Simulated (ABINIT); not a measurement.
# A GW chain in ABINIT: BaF2 (Frankdicksonite), part 2 of 2

How does a plane-wave GW calculation on BaF2 (Frankdicksonite) run from the first input to the gap?

ABINIT 10.8.3; LDA and many-body steps on it, plane waves. Known limits of the many-body steps: not at the basis limit; no spin-orbit coupling.

So far. Step 2 (Ground state): The gap is indirect, with the least direct gap 0.07 eV higher. Step 3 (Bands along the symmetry lines): The gap is 6.430 eV, −0.021 eV from the run before at this level.

### 4. Empty states on the mesh, 4×4×4 mesh, 73 bands

Level of this step: DFT, LDA, plane waves, norm-conserving pseudopotentials (ABINIT).

The sums over transitions need many empty states on a uniform mesh; this step solves for them.

Contents of run.abi:

```
acell 3*1.0 Angstrom
rprim 
  0.000000000000 3.100050000000 3.100050000000
  3.100050000000 0.000000000000 3.100050000000
  3.100050000000 3.100050000000 0.000000000000
ntypat 2
znucl 56 9
natom 3
typat 1 2 2
xred 
  0.000000000000 0.000000000000 0.000000000000
  0.250000000000 0.250000000000 0.250000000000
  0.750000000000 0.750000000000 0.750000000000
pp_dirpath "pseudos"
pseudos "Ba.upf, F.upf"
ecut 36
ngkpt 4 4 4
nshiftk 1
shiftk 0 0 0
kptopt 1
chksymbreak 0
iscf -2
irdden 1
istwfk *1
nband 73
nbdbuf 6
tolwfr 1e-09
nstep 60
prtvol 0
indata_prefix "in"
outdata_prefix "out"
tmpdata_prefix "tmp"
```

Started as:

```
OMP_NUM_THREADS=1 mpirun -n 4 abinit run.abi > log
```

Numbers of over 12 decimals in the logs are rounded to 6 here.

The program printed:

```text
.Version 10.8.3 of ABINIT. v10.8.2 released Aug 2026.

 Symmetries : space group Fm -3 m (#225); Bravais cF (face-center cubic)
[... echo of the input left out ...]
== DATASET  1 ==================================================================
-   mpi_nproc: 4, omp_nthreads: 1 (-1 if OMP is not activated)

--- !DatasetInfo
iteration_state: {dtset: 1, }
dimensions: {natom: 3, nkpt: 8, mband: 73, nsppol: 1, nspinor: 1, nspden: 1, mpw: 4184, }
cutoff_energies: {ecut:  36.0, pawecutdg:  -1.0, }
electrons: {nelect:   2.40000000E+01, charge:   0.00000000E+00, occopt:   1.00000000E+00, tsmear:   1.00000000E-02, }

 Real(R)+Recip(G) space primitive vectors, cartesian coordinates (Bohr,Bohr^-1):
 R(1)=  0.0000000  5.8582455  5.8582455  G(1)= -0.0853498  0.0853498  0.0853498
 R(2)=  5.8582455  0.0000000  5.8582455  G(2)=  0.0853498 -0.0853498  0.0853498
 R(3)=  5.8582455  5.8582455  0.0000000  G(3)=  0.0853498  0.0853498 -0.0853498
 Unit cell volume ucvol=  4.0209872E+02 bohr^3
 Angles (23,13,12)=  6.00000000E+01  6.00000000E+01  6.00000000E+01 degrees

 getcut: wavevector=  0.0000  0.0000  0.0000  ngfft=  48  48  48
         ecut(hartree)=     36.000   => boxcut(ratio)=   2.14507

--- Pseudopotential description ------------------------------------------------
- Ba Generated using ONCVPSP code by D. R. Hamann
- 56.00000  10.00000  180309                  znucl, zion, pspdat
12 -1012 2 -1 1912                            pspcod,pspxc,lmax,lloc,mmax
     nproj     2     2     2
  pspatm : epsatm=   25.95172157
         --- l  ekb(1:nproj) -->
             0    6.668455    0.685657
             1    5.046948    0.410312
             2    2.551809    0.419281
 pspatm: atomic psp has been read  and splines computed

- F Generated using ONCVPSP code by D. R. Hamann
-  9.00000   7.00000  201202                  znucl, zion, pspdat
12 -1012 2 -1 824                             pspcod,pspxc,lmax,lloc,mmax
     nproj     2     2     1
  pspatm : epsatm=    4.94580260
         --- l  ekb(1:nproj) -->
[...]
2   -2.364936
 pspatm: atomic psp has been read  and splines computed

--------------------------------------------------------------------------------

================================================================================
 prteigrs : about to open file out_EIG
 Non-SCF case, kpt    1 (  0.00000  0.00000  0.00000), residuals and eigenvalues=
  9.41E-10  2.31E-10  2.26E-10  9.16E-11  1.24E-10  8.87E-10  7.16E-11  1.06E-10
  6.82E-10  5.82E-11  5.64E-10  8.63E-10  2.59E-10  3.43E-10  8.67E-10  5.13E-11
  6.80E-11  5.37E-10  4.21E-11  2.17E-10  3.65E-10  2.81E-10  9.33E-10  5.59E-11
[...]
6.66E-09
 -8.3053E-01 -6.6507E-01 -6.6420E-01 -2.7156E-01 -2.7156E-01 -2.7156E-01
 -4.2905E-02 -4.2905E-02 -4.2905E-02  9.8693E-03  9.8693E-03  9.8693E-03
  2.4970E-01  3.4961E-01  3.4961E-01  4.3126E-01  4.3126E-01  4.3126E-01
[...]
1.7754E+00  1.7754E+00  1.8924E+00  1.8924E+00  1.8924E+00  2.0633E+00
  2.0633E+00  2.0651E+00  2.0651E+00  2.0651E+00  2.0734E+00  2.0734E+00
  2.0734E+00
 prteigrs : prtvol=0 or 1, do not print more k-points.

--- !ResultsGS
iteration_state: {dtset: 1, }
comment   : Summary of ground state results
lattice_vectors:
- [  0.0000000,   5.8582455,   5.8582455, ]
- [  5.8582455,   0.0000000,   5.8582455, ]
- [  5.8582455,   5.8582455,   0.0000000, ]
lattice_lengths: [   8.28481,    8.28481,    8.28481, ]
lattice_angles: [ 60.000,  60.000,  60.000, ] # degrees, (23, 13, 12)
lattice_volume:   4.0209872E+02
convergence: {deltae:  0.000E+00, res2:  0.000E+00, residm:  9.873E-10, diffor:  0.000E+00, }
etotal    :  -7.75813947E+01
entropy   :   0.00000000E+00
fermie    :   1.26191632E-02
cartesian_stress_tensor: null
pressure_GPa: null
xred      :
- [  0.0000E+00,   0.0000E+00,   0.0000E+00, Ba]
- [  2.5000E-01,   2.5000E-01,   2.5000E-01,  F]
- [  7.5000E-01,   7.5000E-01,   7.5000E-01,  F]
cartesian_forces: null
force_length_stats: {min: null, max: null, mean: null, }

 Integrated electronic density in atomic spheres:
 ------------------------------------------------
 Atom  Sphere_radius  Integrated_density
[...]
================================================================================

 ----iterations are completed or convergence reached----

 Mean square residual over all n,k,spin=   37.157E-11; max=  98.735E-11
 reduced coordinates (array xred) for    3 atoms
[...]
0.250000000000      0.250000000000      0.250000000000
       0.750000000000      0.750000000000      0.750000000000

 cartesian coordinates (angstrom) at end:
    1      0.000000     0.000000     0.000000
    2      1.550025     1.550025     1.550025
    3      4.650075     4.650075     4.650075
 length scales=  1.889726125908  1.889726125908  1.889726125908 bohr
              =  1.000000000000  1.000000000000  1.000000000000 angstroms
 prteigrs : about to open file out_EIG
 Eigenvalues (hartree) for nkpt=   8  k points:
 kpt#   1, nband= 73, wtk=  0.01563, kpt=  0.0000  0.0000  0.0000 (reduced coord)
[...]
1.55347    1.55347    1.55347    1.77544    1.77544    1.77544    1.89242    1.89242
   1.89242    2.06329    2.06329    2.06510    2.06510    2.06510    2.07341    2.07341
   2.07341
 prteigrs : prtvol=0 or 1, do not print more k-points.

== END DATASET(S) ==============================================================
================================================================================

 -outvars: echo values of variables after computation  --------
            nband          73
             nkpt           8
          spgroup         225
 [... the other variables as echoed above ...]

 Calculation completed.
```

The job ended after 13 s (4 MPI ranks of Arm Neoverse V2, shared host; peak memory 0.31 GiB).

This step gave:

* gap: 6.433 eV
* k of the valence top: -0.25, 0.25, 0
* k of the conduction bottom: 0, 0, 0
* least direct gap: 6.526 eV
* k points computed: 8
* lowest point of the top converged band, above the valence top: 51.0790 eV

On this mesh the gap is 6.433 eV.

### 5. Screening, 4×4×4 mesh, 67 bands, screening to 106.1 eV

The RPA dielectric matrix is built and inverted for each q.

This step: RPA screening on LDA, plane waves, norm-conserving pseudopotentials.

run.abi, as its differences from that of step 4:

```diff
@@ -21,10 +21,11 @@
 chksymbreak 0
-iscf -2
-irdden 1
 istwfk *1
-nband 73
-nbdbuf 6
-tolwfr 1e-09
-nstep 60
-prtvol 0
+occopt 1
+irdwfk 1
+optdriver 3
+nband 67
+ecuteps 3.9
+inclvkb 2
+awtr 1
+symchi 1
 indata_prefix "in"
```

The program printed:

```text
.Version 10.8.3 of ABINIT. v10.8.2 released Aug 2026.

 Symmetries : space group Fm -3 m (#225); Bravais cF (face-center cubic)
[... echo of the input left out ...]
== DATASET  1 ==================================================================
-   mpi_nproc: 4, omp_nthreads: 1 (-1 if OMP is not activated)

--- !DatasetInfo
iteration_state: {dtset: 1, }
dimensions: {natom: 3, nkpt: 8, mband: 67, nsppol: 1, nspinor: 1, nspden: 1, mpw: 4184, }
cutoff_energies: {ecut:  36.0, pawecutdg:  -1.0, }
electrons: {nelect:   2.40000000E+01, charge:   0.00000000E+00, occopt:   1.00000000E+00, tsmear:   1.00000000E-02, }

 SCREENING: Calculation of the susceptibility and dielectric matrices

 Based on a program developped by R.W. Godby, V. Olevano, G. Onida, and L. Reining.
 Incorporated in ABINIT by V. Olevano, G.-M. Rignanese, and M. Torrent.
.Using double precision arithmetic ; gwpc =  8

[... cell and pseudopotentials left out ...]
--------------------------------------------------------------------------------

 ==== K-mesh for the wavefunctions ====
 Number of points in the irreducible wedge :     8
[... list of points left out ...]
 Together with 48 symmetry operations and time-reversal symmetry
 yields    64 points in the full Brillouin Zone.

 ==== Q-mesh for the screening function ====
 Number of points in the irreducible wedge :     8
[... list of points left out ...]
 Together with 48 symmetry operations and time-reversal symmetry
 yields    64 points in the full Brillouin Zone.

 setmesh: FFT mesh size selected  =    30x   30x   30
          total number of points  =        27000

 vcoul_init : cutoff-mode = AUXILIARY_FUNCTION
 q-points for optical limit:   1
     1)      0.000010    0.000020    0.000030

- screening: taking advantage of time-reversal symmetry
- Maximum band index for partially occupied states nbvw = 12
- Remaining bands to be divided among processors   nbcw = 55
- Number of bands treated by each node ~13

 Number of electrons calculated from density =   24.0000; Expected =   24.0000
 average of density, n =  0.059687
 r_s =    1.5874
 omega_plasma =   23.5665 [eV]

 calculating chi0 at frequencies [eV] :
  1    0.000000E+00    0.000000E+00
  2    0.000000E+00    2.356649E+01

--------------------------------------------------------------------------------
  q-point number  1        q = ( 0.000000, 0.000000, 0.000000) [r.l.u.]
--------------------------------------------------------------------------------
[... chi0 elements left out ...]
 For q-point:  0.000010 0.000020 0.000030
  dielectric constant =   2.3053
  dielectric constant without local fields =   2.5649

  Average fulfillment of the sum rule on Im[epsilon] for q-point    1 :     52.78  [%]
[... wings left out ...]
  q-point number  2        q = ( 0.250000, 0.000000, 0.000000) [r.l.u.]
--------------------------------------------------------------------------------
[... chi0 elements left out ...]
  Average fulfillment of the sum rule on Im[epsilon] for q-point    2 :     67.39  [%]

 [... 6 further q-points ...]
```

Elapsed: 14 s, on 4 MPI ranks; peak memory 0.78 GiB.

Numbers from this step:

| Quantity | Value |
| --- | --- |
| ε∞ with local fields, on this mesh, along the program's q direction | 2.305 |
| the same without local fields | 2.565 |
| plasma frequency | 23.57 eV |
| plane waves in the screening matrix | 169 |

Local fields lower ε∞ by 10 %.

### 6. Self-energy, 4×4×4 mesh, 67 bands, screening to 106.1 eV

The self-energy is evaluated for the states that the input lists, and the levels follow from it, in one-shot runs by the linearised quasiparticle equation.

This step: G0W0 on LDA, plane waves, norm-conserving pseudopotentials.

run.abi, as its differences from that of step 5:

```diff
@@ -24,8 +24,17 @@
 irdwfk 1
-optdriver 3
+optdriver 4
 nband 67
+gwcalctyp 0
+ecutsigx 36
+symsigma 1
+nkptgw 2
+kptgw 
+  -0.2500000000 0.2500000000 0.0000000000
+  0.0000000000 0.0000000000 0.0000000000
+bdgw 
+  11 14
+  10 15
 ecuteps 3.9
-inclvkb 2
-awtr 1
-symchi 1
+irdscr 1
+ppmodel 1
 indata_prefix "in"
```

The program printed:

```text
.Version 10.8.3 of ABINIT. v10.8.2 released Aug 2026.

 Symmetries : space group Fm -3 m (#225); Bravais cF (face-center cubic)
[... echo of the input left out ...]
== DATASET  1 ==================================================================
-   mpi_nproc: 4, omp_nthreads: 1 (-1 if OMP is not activated)

--- !DatasetInfo
iteration_state: {dtset: 1, }
dimensions: {natom: 3, nkpt: 8, mband: 67, nsppol: 1, nspinor: 1, nspden: 1, mpw: 4184, }
cutoff_energies: {ecut:  36.0, pawecutdg:  -1.0, }
electrons: {nelect:   2.40000000E+01, charge:   0.00000000E+00, occopt:   1.00000000E+00, tsmear:   1.00000000E-02, }

 SIGMA: Calculation of the GW corrections

 Based on a program developped by R.W. Godby, V. Olevano, G. Onida, and L. Reining.
 Incorporated in ABINIT by V. Olevano, G.-M. Rignanese, and M. Torrent.
.Using double precision arithmetic ; gwpc =  8

[... cell and pseudopotentials left out ...]
--------------------------------------------------------------------------------

 ==== K-mesh for the wavefunctions ====
 Number of points in the irreducible wedge :     8
[... list of points left out ...]
 Together with 48 symmetry operations and time-reversal symmetry
 yields    64 points in the full Brillouin Zone.

 ==== Q-mesh for screening function ====
 Number of points in the irreducible wedge :     8
[... list of points left out ...]
 Together with 48 symmetry operations and time-reversal symmetry
 yields    64 points in the full Brillouin Zone.

 vcoul_init : cutoff-mode = AUXILIARY_FUNCTION
 q-points for optical limit:   1
     1)      0.000010    0.000020    0.000030
 setmesh: FFT mesh size selected  =    45x   45x   45
          total number of points  =        91125

 Number of electrons calculated from density =   24.0000; Expected =   24.0000
 average of density, n =  0.059687
 r_s =    1.5874
 omega_plasma =   23.5665 [eV]

 === KS Band Gaps ===
  >>>> For spin  1
   Minimum direct gap =   6.5262 [eV], located at k-point      :   0.0000  0.0000  0.0000
   Fundamental gap    =   6.4328 [eV], Top of valence bands at :  -0.2500  0.2500  0.0000
                                       Bottom of conduction at :   0.0000  0.0000  0.0000
 SIGMA fundamental parameters:
 PLASMON POLE MODEL  1
 number of plane-waves for SigmaX                 4111
 number of plane-waves for SigmaC and W            169
 number of plane-waves for wavefunctions          4111
 number of bands                                    67
 number of independent spin polarizations            1
 number of spinorial components                      1
 number of k-points in IBZ                           8
 number of q-points in IBZ                           8
 number of symmetry operations                      48
 number of k-points in BZ                           64
 number of q-points in BZ                           64
 number of frequencies for dSigma/dE                 9
 frequency step for dSigma/dE [eV]                0.25
 number of omega for Sigma on real axis              0
 max omega for Sigma on real axis  [eV]           0.00
 zcut for avoiding poles [eV]                     0.10

 EPSILON^-1 parameters (SCR file):
 dimension of the eps^-1 matrix on file            169
 dimension of the eps^-1 matrix used               169
 number of plane-waves for wavefunctions          4111
 number of bands                                    67
 number of q-points in IBZ                           8
 number of frequencies                               2
 number of real frequencies                          1
 number of imag frequencies                          1

 matrix elements of self-energy operator (all in [eV])

 Perturbative Calculation

--- !SelfEnergy_ee
iteration_state: {dtset: 1, }
kpoint     : [  -0.250,    0.250,    0.000, ]
spin       : 1
KS_gap     :    7.952
QP_gap     :   11.347
Delta_QP_KS:    3.394
data: !SigmaeeData |
     Band     E0 <VxcDFT>   SigX SigC(E0)      Z dSigC/dE  Sig(E)    E-E0       E
       11   0.027 -20.900 -28.314   5.099   0.796  -0.257 -22.742  -1.842  -1.816
       12   0.362 -21.879 -29.440   5.295   0.793  -0.262 -23.675  -1.796  -1.434
       13   8.314  -9.179  -4.586  -2.777   0.880  -0.136  -7.580   1.598   9.913
       14   9.478 -10.695  -5.439  -2.981   0.872  -0.147  -8.711   1.984  11.462

--- !SelfEnergy_ee
iteration_state: {dtset: 1, }
kpoint     : [   0.000,    0.000,    0.000, ]
spin       : 1
KS_gap     :    6.526
QP_gap     :    9.751
Delta_QP_KS:    3.225
data: !SigmaeeData |
     Band     E0 <VxcDFT>   SigX SigC(E0)      Z dSigC/dE  Sig(E)    E-E0       E
       10   0.269 -21.697 -29.313   5.323   0.792  -0.263 -23.513  -1.816  -1.548
       11   0.269 -21.697 -29.313   5.323   0.792  -0.263 -23.513  -1.816  -1.548
       12   0.269 -21.697 -29.313   5.323   0.792  -0.263 -23.513  -1.816  -1.548
       13   6.795  -8.260  -3.797  -2.878   0.889  -0.125  -6.851   1.409   8.203
       14   9.513 -10.139  -4.705  -3.137   0.877  -0.140  -8.124   2.015  11.528
       15   9.513 -10.139  -4.705  -3.137   0.877  -0.140  -8.124   2.015  11.528

== END DATASET(S) ==============================================================
================================================================================

 -outvars: echo values of variables after computation  --------
           etotal      0.0000000000E+00
            nband          67
             nkpt           8
          spgroup         225
 [... the other variables as echoed above ...]

 Calculation completed.
```

The job ended after 6.1 s (4 MPI ranks; peak memory 0.7 GiB).

This step gave:

```yaml
g0w0_gap_on_the_points_computed: 9.637 eV
starting_gap_on_the_mesh: 6.433 eV
k_of_the_valence_top: -0.25, 0.25, 0
k_of_the_conduction_bottom: 0, 0, 0
z_at_the_valence_top: 0.793
z_at_the_conduction_bottom: 0.889
least_direct_g0w0_gap_on_the_computed_points: 9.751 eV
```

The gap on the mesh goes from 6.43 eV to 9.64 eV, a correction of +3.20 eV.

Limits: finite bands, cutoff and mesh; no spin-orbit coupling. v1 is the top filled band, c1 the lowest empty one. Levels before and after the correction, in eV, zero at the valence-band top of each column:

```tsv
	conduction bottom	valence top
Kohn-Sham	6.43	0.00
G0W0	9.64	0.00
```

```tsv
	level	energy (eV)
Kohn-Sham	(-0.25 0.25 0) v2	-0.335
Kohn-Sham	(-0.25 0.25 0) v1	0.000
Kohn-Sham	(-0.25 0.25 0) c1	7.953
Kohn-Sham	(-0.25 0.25 0) c2	9.116
Kohn-Sham	Γ v3-v1	-0.093
Kohn-Sham	Γ c1	6.433
Kohn-Sham	Γ c2-c3	9.151
G0W0	(-0.25 0.25 0) v2	-0.382
G0W0	(-0.25 0.25 0) v1	0.000
G0W0	(-0.25 0.25 0) c1	11.347
G0W0	(-0.25 0.25 0) c2	12.896
G0W0	Γ v3-v1	-0.114
G0W0	Γ c1	9.637
G0W0	Γ c2-c3	12.962
```

### 7. Where the time went

Times are wall times on 4 MPI ranks of Arm Neoverse V2, shared host, good to a factor of about two.

```tsv
step	time	share	memory (GiB)
ground state	9.7 s	17 %	0.34
bands along the symmetry lines	13 s	23 %	0.32
empty states on the mesh	13 s	24 %	0.31
screening	14 s	25 %	0.78
self-energy	6.1 s	11 %	0.7
```

### 8. Results

```json
{
  "LDA gap": "6.43 eV, indirect",
  "G0W0 gap on the mesh": "9.64 eV",
  "GW settings": "4×4×4 mesh, 67 bands, screening to 106.1 eV, Godby-Needs plasmon pole",
  "known limits": "not at the basis limit; no spin-orbit coupling"
}
```

**Reading.** G0W0 moves the gap on the mesh from 6.43 eV to 9.64 eV (+3.20 eV), with Z of 0.79 and 0.89 at the edges. Local fields lower the RPA ε∞ on this mesh from 2.56 to 2.31. Only 2 of the mesh's irreducible points were corrected, so a valley elsewhere could overtake. Bands and cutoff are finite, so the gap is not at the basis limit. The miss can reach some tenths of an eV and take either sign; the mesh is an error of its own. In the G0W0 run levels were corrected at 2 k points alone, so a gap called «on the mesh» is the least over those, and an edge elsewhere would be missed. The many-body steps are scalar-relativistic: spin-orbit coupling is not in them.

[Paths, hosts, dates, memory and timing lines, banners, echoed tables and standing remarks are left out of the program output.]

[Logs are printed without paths, hosts, clocks, repeated set-up lines and the standing remarks that a program may print on its own settings, such as how far it seeks lower states.]

[Runs of the session that timed out or met a known fault of the program may be left out.]

[Hosts, paths, dates, database ids (printed as entryN), source tags and the programs' standing remarks are cut or masked in the printed files.]

[G0W0 gaps are taken among the corrected bands and points alone; a level outside them can change the order at an edge.]

[Where the unnamed code stands beside ABINIT at settings called matched, ABINIT's density can come from a denser mesh and the files from another edition; pairs whose starting gaps differed by over 0.03 eV were left out, so agreement reads better than it is.]
